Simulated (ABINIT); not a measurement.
## One-shot and iterated GW across 7 crystals

How far do iterated schemes move the gap beyond G0W0, and is the step the same for all crystals?

Gaps and energies not marked as measured are computed: ABINIT 10.8.3, plane waves, norm-conserving files.

The database entry behind the starting cell differs from later determinations by our own check (0.1 to 0.3 % short, probably kX units), so it need not match the best structure at ambient conditions.

In doubt: a PseudoDojo file used here is known to give poor structures and forces (in some of the runs), which bears on pressures, cells, forces and phonons.

### Step 1. Method

Loops that did not settle are left out of this table. Each loop was run until the gap settled to 0.01 to 0.02 eV. evGW0 updates the levels in G alone, evGW those in G and W, QSGW levels and orbitals. Where a scheme ran at other bands or cutoff, its change from its own G0W0 step is added to the G0W0 column.

One of the inputs, for Cu2O (Cuprite):

```
acell 3*1.0 Angstrom
rprim 
  4.260000000000 0.000000000000 0.000000000000
  0.000000000000 4.260000000000 0.000000000000
  0.000000000000 0.000000000000 4.260000000000
ntypat 2
znucl 29 8
natom 6
typat 1 1 1 1 2 2
xred 
  0.250000000000 0.250000000000 0.250000000000
  0.250000000000 0.750000000000 0.750000000000
  0.750000000000 0.750000000000 0.250000000000
  0.750000000000 0.250000000000 0.750000000000
  0.000000000000 0.000000000000 0.000000000000
  0.500000000000 0.500000000000 0.500000000000
pp_dirpath "pseudos"
pseudos "Cu.upf, O.upf"
ecut 38
ngkpt 4 4 4
nshiftk 1
shiftk 0 0 0
kptopt 1
chksymbreak 0
istwfk *1
occopt 1
irdwfk 1
optdriver 4
nband 128
gwcalctyp 0
ecutsigx 38
symsigma 1
nkptgw 1
kptgw 
  0.0000000000 0.0000000000 0.0000000000
bdgw 
  42 47
ecuteps 3.8
irdscr 1
ppmodel 1
indata_prefix "in"
outdata_prefix "out"
tmpdata_prefix "tmp"
```

### Step 2. The crystals

```tsv
crystal	space group	atoms	Å³/atom	start	mesh	bands	screening cutoff (eV)
Cu2O (Cuprite)	Pn-3m	6	12.9	LDA	4×4×4	128	103.4
Cs2InAgCl6 (Fm-3m)	Fm-3m	10	28.7	PBEsol	2×2×2	240	106.1
BaIBr (Pnma)	Pnma	12	38.4	PBEsol	2×2×1	297	89.8
KRb2ScF6 (Fm-3m)	Fm-3m	10	18.3	LDA	2×2×2	263	130.6
Cs2SnBr6 (Fm-3m)	Fm-3m	9	36.8	LDA	2×2×2	290	106.1
TiO2 (Anatase)	I4_1/amd	6	11.4	LDA	4×4×4	117	106.1
InF3 (R-3c)	R-3c	8	14.4	LDA	4×4×4	104	89.8
```

### Step 3. Gaps on the mesh

In eV.

```tsv
crystal	start	G0W0	evGW0
Cu2O (Cuprite)	0.51	1.34	1.47
Cs2InAgCl6 (Fm-3m)	1.04	3.00	3.26
BaIBr (Pnma)	3.42	4.99	5.18
KRb2ScF6 (Fm-3m)	6.25	9.82	10.33
Cs2SnBr6 (Fm-3m)	1.22	3.73	4.04
TiO2 (Anatase)	2.09	3.74	4.07
InF3 (R-3c)	4.01	7.98	8.52
```

### Step 4. Differences

```tsv
treatment	crystals	mean change from G0W0 (eV)	least	most	mean change (% of the gap)
evGW0	7	+0.32	+0.13	+0.54	+7
```

### Step 5. Results

```yaml
crystals: 7
against_g0w0: evGW0, +0.32 eV on average
```

**Reading.** Against G0W0 the mean changes are +0.32 eV (evGW0). With W fixed, the step comes from the poles of G moving away from the gap. Relative to its gap, Cu2O (Cuprite) responds most to evGW0: +0.13 eV on 1.34 eV. For evGW0 the change grows with the gap (correlation 0.88). Vertex terms are left out. For Cs2InAgCl6 and Cu2O: a d shell, filled or nearly so, lies near the gap. One-shot GW converges very slowly in bands there, not always from below, and on a semilocal start the gap tends to come out low; starts rich in exact exchange can overshoot instead. For BaIBr, Cs2InAgCl6, Cs2SnBr6, InF3 and KRb2ScF6: the many-body steps are scalar-relativistic: spin-orbit coupling is not in them.

Measured cost of this study's runs, whether or not they are used above (ABINIT), on shared hosts:

| run | level | formula | atoms | k-mesh | cutoff | bands | screening cutoff | frequencies | hardware | runs | wall time |
| --- | --- | --- | --- | --- | --- | --- | --- | --- | --- | --- | --- |
| SCF | LDA | InF3 | 8 | 4×4×4 | 36 Ha | – | – | – | 8 MPI ranks of Arm Neoverse V2 | 1 | 45 s |
| bands | LDA | InF3 | 8 | – | 36 Ha | – | – | – | 8 MPI ranks of Arm Neoverse V2 | 1 | 42 s |
| states at fixed density | LDA | InF3 | 8 | 4×4×4 | 36 Ha | 114 | – | – | 8 MPI ranks of Arm Neoverse V2 | 1 | 54 s |
| screening | LDA | InF3 | 8 | 4×4×4 | 36 Ha | 104 | 3.3 Ha | plasmon pole | 8 MPI ranks of Arm Neoverse V2 | 1 | 3.2 min |
| G0W0 self-energy | LDA | InF3 | 8 | 4×4×4 | 36 Ha | 104 | 3.3 Ha | plasmon pole | 8 MPI ranks of Arm Neoverse V2 | 1 | 10 s |
| evGW0 self-energy, one cycle | LDA | InF3 | 8 | 4×4×4 | 36 Ha | 104 | 3.3 Ha | plasmon pole | 8 MPI ranks of Arm Neoverse V2 | 3 | 8.5 min each |
| screening, one cycle | LDA | InF3 | 8 | 4×4×4 | 36 Ha | 104 | 3.3 Ha | plasmon pole | 8 MPI ranks of Arm Neoverse V2 | 6 | 42 s to 2.6 min each |
| evGW self-energy, one cycle | LDA | InF3 | 8 | 4×4×4 | 36 Ha | 104 | 3.3 Ha | plasmon pole | 8 MPI ranks of Arm Neoverse V2 | 2 | 8.5 min each |
| SCF | LDA | TiO2; Cs2SnBr6 | 6 to 9 | 4×4×4 to 8×8×8 | 38 Ha | – | – | – | 4 MPI ranks of Arm Neoverse V1 | 2 | 3.9 to 7.7 min each |
| bands | LDA | TiO2 | 6 | – | 38 Ha | – | – | – | 4 MPI ranks of Arm Neoverse V1 | 1 | 99 s |
| states at fixed density | LDA | TiO2 | 6 | 4×4×4 | 38 Ha | 127 | – | – | 4 MPI ranks of Arm Neoverse V1 | 1 | 1.8 min |
| screening | LDA | TiO2; Cs2SnBr6 | 6 to 9 | 2×2×2 to 4×4×4 | 38 Ha | 117 to 290 | 3.9 Ha | plasmon pole | 4 MPI ranks of Arm Neoverse V1 | 2 | 9.9 to 27 min each |
| G0W0 self-energy | LDA | TiO2; Cs2SnBr6 | 6 to 9 | 2×2×2 to 4×4×4 | 38 Ha | 117 to 290 | 3.9 Ha | plasmon pole | 4 MPI ranks of Arm Neoverse V1 | 2 | 50 to 82 s each |
| evGW0 self-energy, one cycle | LDA | TiO2; Cs2SnBr6 | 6 to 9 | 2×2×2 to 4×4×4 | 38 Ha | 117 to 290 | 3.9 Ha | plasmon pole | 4 MPI ranks of Arm Neoverse V1 | 7 | 20 to 25 min each |
| screening, one cycle | LDA | TiO2; Cs2SnBr6 | 6 to 9 | 2×2×2 to 4×4×4 | 38 Ha | 117 to 290 | 3.9 Ha | plasmon pole | 4 MPI ranks of Arm Neoverse V1 | 4 | 73 s to 27 min each |
| states at fixed density | LDA | Cs2SnBr6 | 9 | 2×2×2 | 38 Ha | 318 | – | – | 3 MPI ranks of Arm Neoverse V1 | 1 | 14 min |
| SCF | LDA | KRb2ScF6 | 10 | 4×4×4 | 36 Ha | – | – | – | 4 MPI ranks of Intel Xeon 6975P-C (Granite Rapids) | 1 | 2.8 min |
| bands | LDA | KRb2ScF6 | 10 | – | 36 Ha | – | – | – | 4 MPI ranks of Intel Xeon 6975P-C (Granite Rapids) | 1 | 6.4 min |
| states at fixed density | LDA | KRb2ScF6 | 10 | 2×2×2 | 36 Ha | 289 | – | – | 3 MPI ranks of Intel Xeon 6975P-C (Granite Rapids) | 1 | 8.7 min |
| screening | LDA | KRb2ScF6 | 10 | 2×2×2 | 36 Ha | 263 | 4.8 Ha | plasmon pole | 4 MPI ranks of Intel Xeon 6975P-C (Granite Rapids) | 1 | 5.3 min |
| G0W0 self-energy | LDA | KRb2ScF6 | 10 | 2×2×2 | 36 Ha | 263 | 4.8 Ha | plasmon pole | 4 MPI ranks of Intel Xeon 6975P-C (Granite Rapids) | 1 | 51 s |
| evGW0 self-energy, one cycle | LDA | KRb2ScF6 | 10 | 2×2×2 | 36 Ha | 263 | 4.8 Ha | plasmon pole | 4 MPI ranks of Intel Xeon 6975P-C (Granite Rapids) | 3 | 14 to 15 min each |
| screening, one cycle | LDA | KRb2ScF6 | 10 | 2×2×2 | 36 Ha | 263 | 4.8 Ha | plasmon pole | 4 MPI ranks of Intel Xeon 6975P-C (Granite Rapids) | 4 | 99 s to 4.4 min each |
| evGW self-energy, one cycle | LDA | KRb2ScF6 | 10 | 2×2×2 | 36 Ha | 263 | 4.8 Ha | plasmon pole | 4 MPI ranks of Intel Xeon 6975P-C (Granite Rapids) | 1 | 15 min |
| SCF | PBEsol | BaIBr; Cs2InAgCl6 | 10 to 12 | 2×4×2 to 4×4×4 | 31 Ha to 39 Ha | – | – | – | 8 MPI ranks of Arm Neoverse V2 | 2 | 1.8 to 3 min each |
| states at fixed density | PBEsol | BaIBr | 12 | 2×2×1 | 31 Ha | 325 | – | – | 4 MPI ranks × 2 threads of Arm Neoverse V2 | 1 | 6.3 min |
| screening | PBEsol | BaIBr; Cs2InAgCl6 | 10 to 12 | 2×2×1 to 2×2×2 | 31 Ha to 39 Ha | 240 to 297 | 3.3 Ha to 3.9 Ha | plasmon pole | 8 MPI ranks of Arm Neoverse V2 | 2 | 2.5 to 5.7 min each |
| G0W0 self-energy | PBEsol | BaIBr; Cs2InAgCl6 | 10 to 12 | 2×2×1 to 2×2×2 | 31 Ha to 39 Ha | 240 to 297 | 3.3 Ha to 3.9 Ha | plasmon pole | 8 MPI ranks of Arm Neoverse V2 | 2 | 14 to 24 s each |
| evGW0 self-energy, one cycle | PBEsol | BaIBr; Cs2InAgCl6 | 10 to 12 | 2×2×1 to 2×2×2 | 31 Ha to 39 Ha | 240 to 297 | 3.3 Ha to 3.9 Ha | plasmon pole | 8 MPI ranks of Arm Neoverse V2 | 7 | 5.9 to 11 min each |
| states at fixed density | PBEsol | Cs2InAgCl6 | 10 | 2×2×2 | 39 Ha | 264 | – | – | 3 MPI ranks × 2 threads of Arm Neoverse V2 | 1 | 3.9 min |
| screening, one cycle | PBEsol | Cs2InAgCl6 | 10 | 2×2×2 | 39 Ha | 240 | 3.9 Ha | plasmon pole | 8 MPI ranks of Arm Neoverse V2 | 6 | 33 s to 2.2 min each |
| evGW self-energy, one cycle | PBEsol | Cs2InAgCl6 | 10 | 2×2×2 | 39 Ha | 240 | 3.9 Ha | plasmon pole | 8 MPI ranks of Arm Neoverse V2 | 2 | 5.9 min each |
| SCF | LDA | Cu2O | 6 | 6×6×6 | 38 Ha | – | – | – | 4 MPI ranks of Intel Xeon Platinum 8259CL at 2.50GHz (Skylake/Cascade Lake) | 1 | 2.4 min |
| bands | LDA | Cu2O | 6 | – | 38 Ha | – | – | – | 4 MPI ranks of Intel Xeon Platinum 8259CL at 2.50GHz (Skylake/Cascade Lake) | 1 | 3 min |
| states at fixed density | LDA | Cu2O | 6 | 4×4×4 | 38 Ha | 140 | – | – | 4 MPI ranks of Intel Xeon Platinum 8259CL at 2.50GHz (Skylake/Cascade Lake) | 1 | 2.3 min |
| screening | LDA | Cu2O | 6 | 4×4×4 | 38 Ha | 128 | 3.8 Ha | plasmon pole | 4 MPI ranks of Intel Xeon Platinum 8259CL at 2.50GHz (Skylake/Cascade Lake) | 1 | 3.8 min |
| G0W0 self-energy | LDA | Cu2O | 6 | 4×4×4 | 38 Ha | 128 | 3.8 Ha | plasmon pole | 4 MPI ranks of Intel Xeon Platinum 8259CL at 2.50GHz (Skylake/Cascade Lake) | 1 | 17 s |
| evGW0 self-energy, one cycle | LDA | Cu2O | 6 | 4×4×4 | 38 Ha | 128 | 3.8 Ha | plasmon pole | 4 MPI ranks of Intel Xeon Platinum 8259CL at 2.50GHz (Skylake/Cascade Lake) | 4 | 23 to 26 min each |
| screening, one cycle | LDA | Cu2O | 6 | 4×4×4 | 38 Ha | 128 | 3.8 Ha | plasmon pole | 4 MPI ranks of Intel Xeon Platinum 8259CL at 2.50GHz (Skylake/Cascade Lake) | 1 | 60 s |

Each time is that of one step. Some steps read the files of earlier runs, which need not all be listed here.

[Logs are printed without paths, hosts, clocks, repeated set-up lines and the standing remarks that a program may print on its own settings, such as how far it seeks lower states.]

[Left out beforehand: crystals with runaway screening, known faults of the files or negative or very small gaps, and measured values struck by readers.]

[Hosts, paths, dates, database ids (printed as entryN), source tags and the programs' standing remarks are cut or masked in the printed files.]
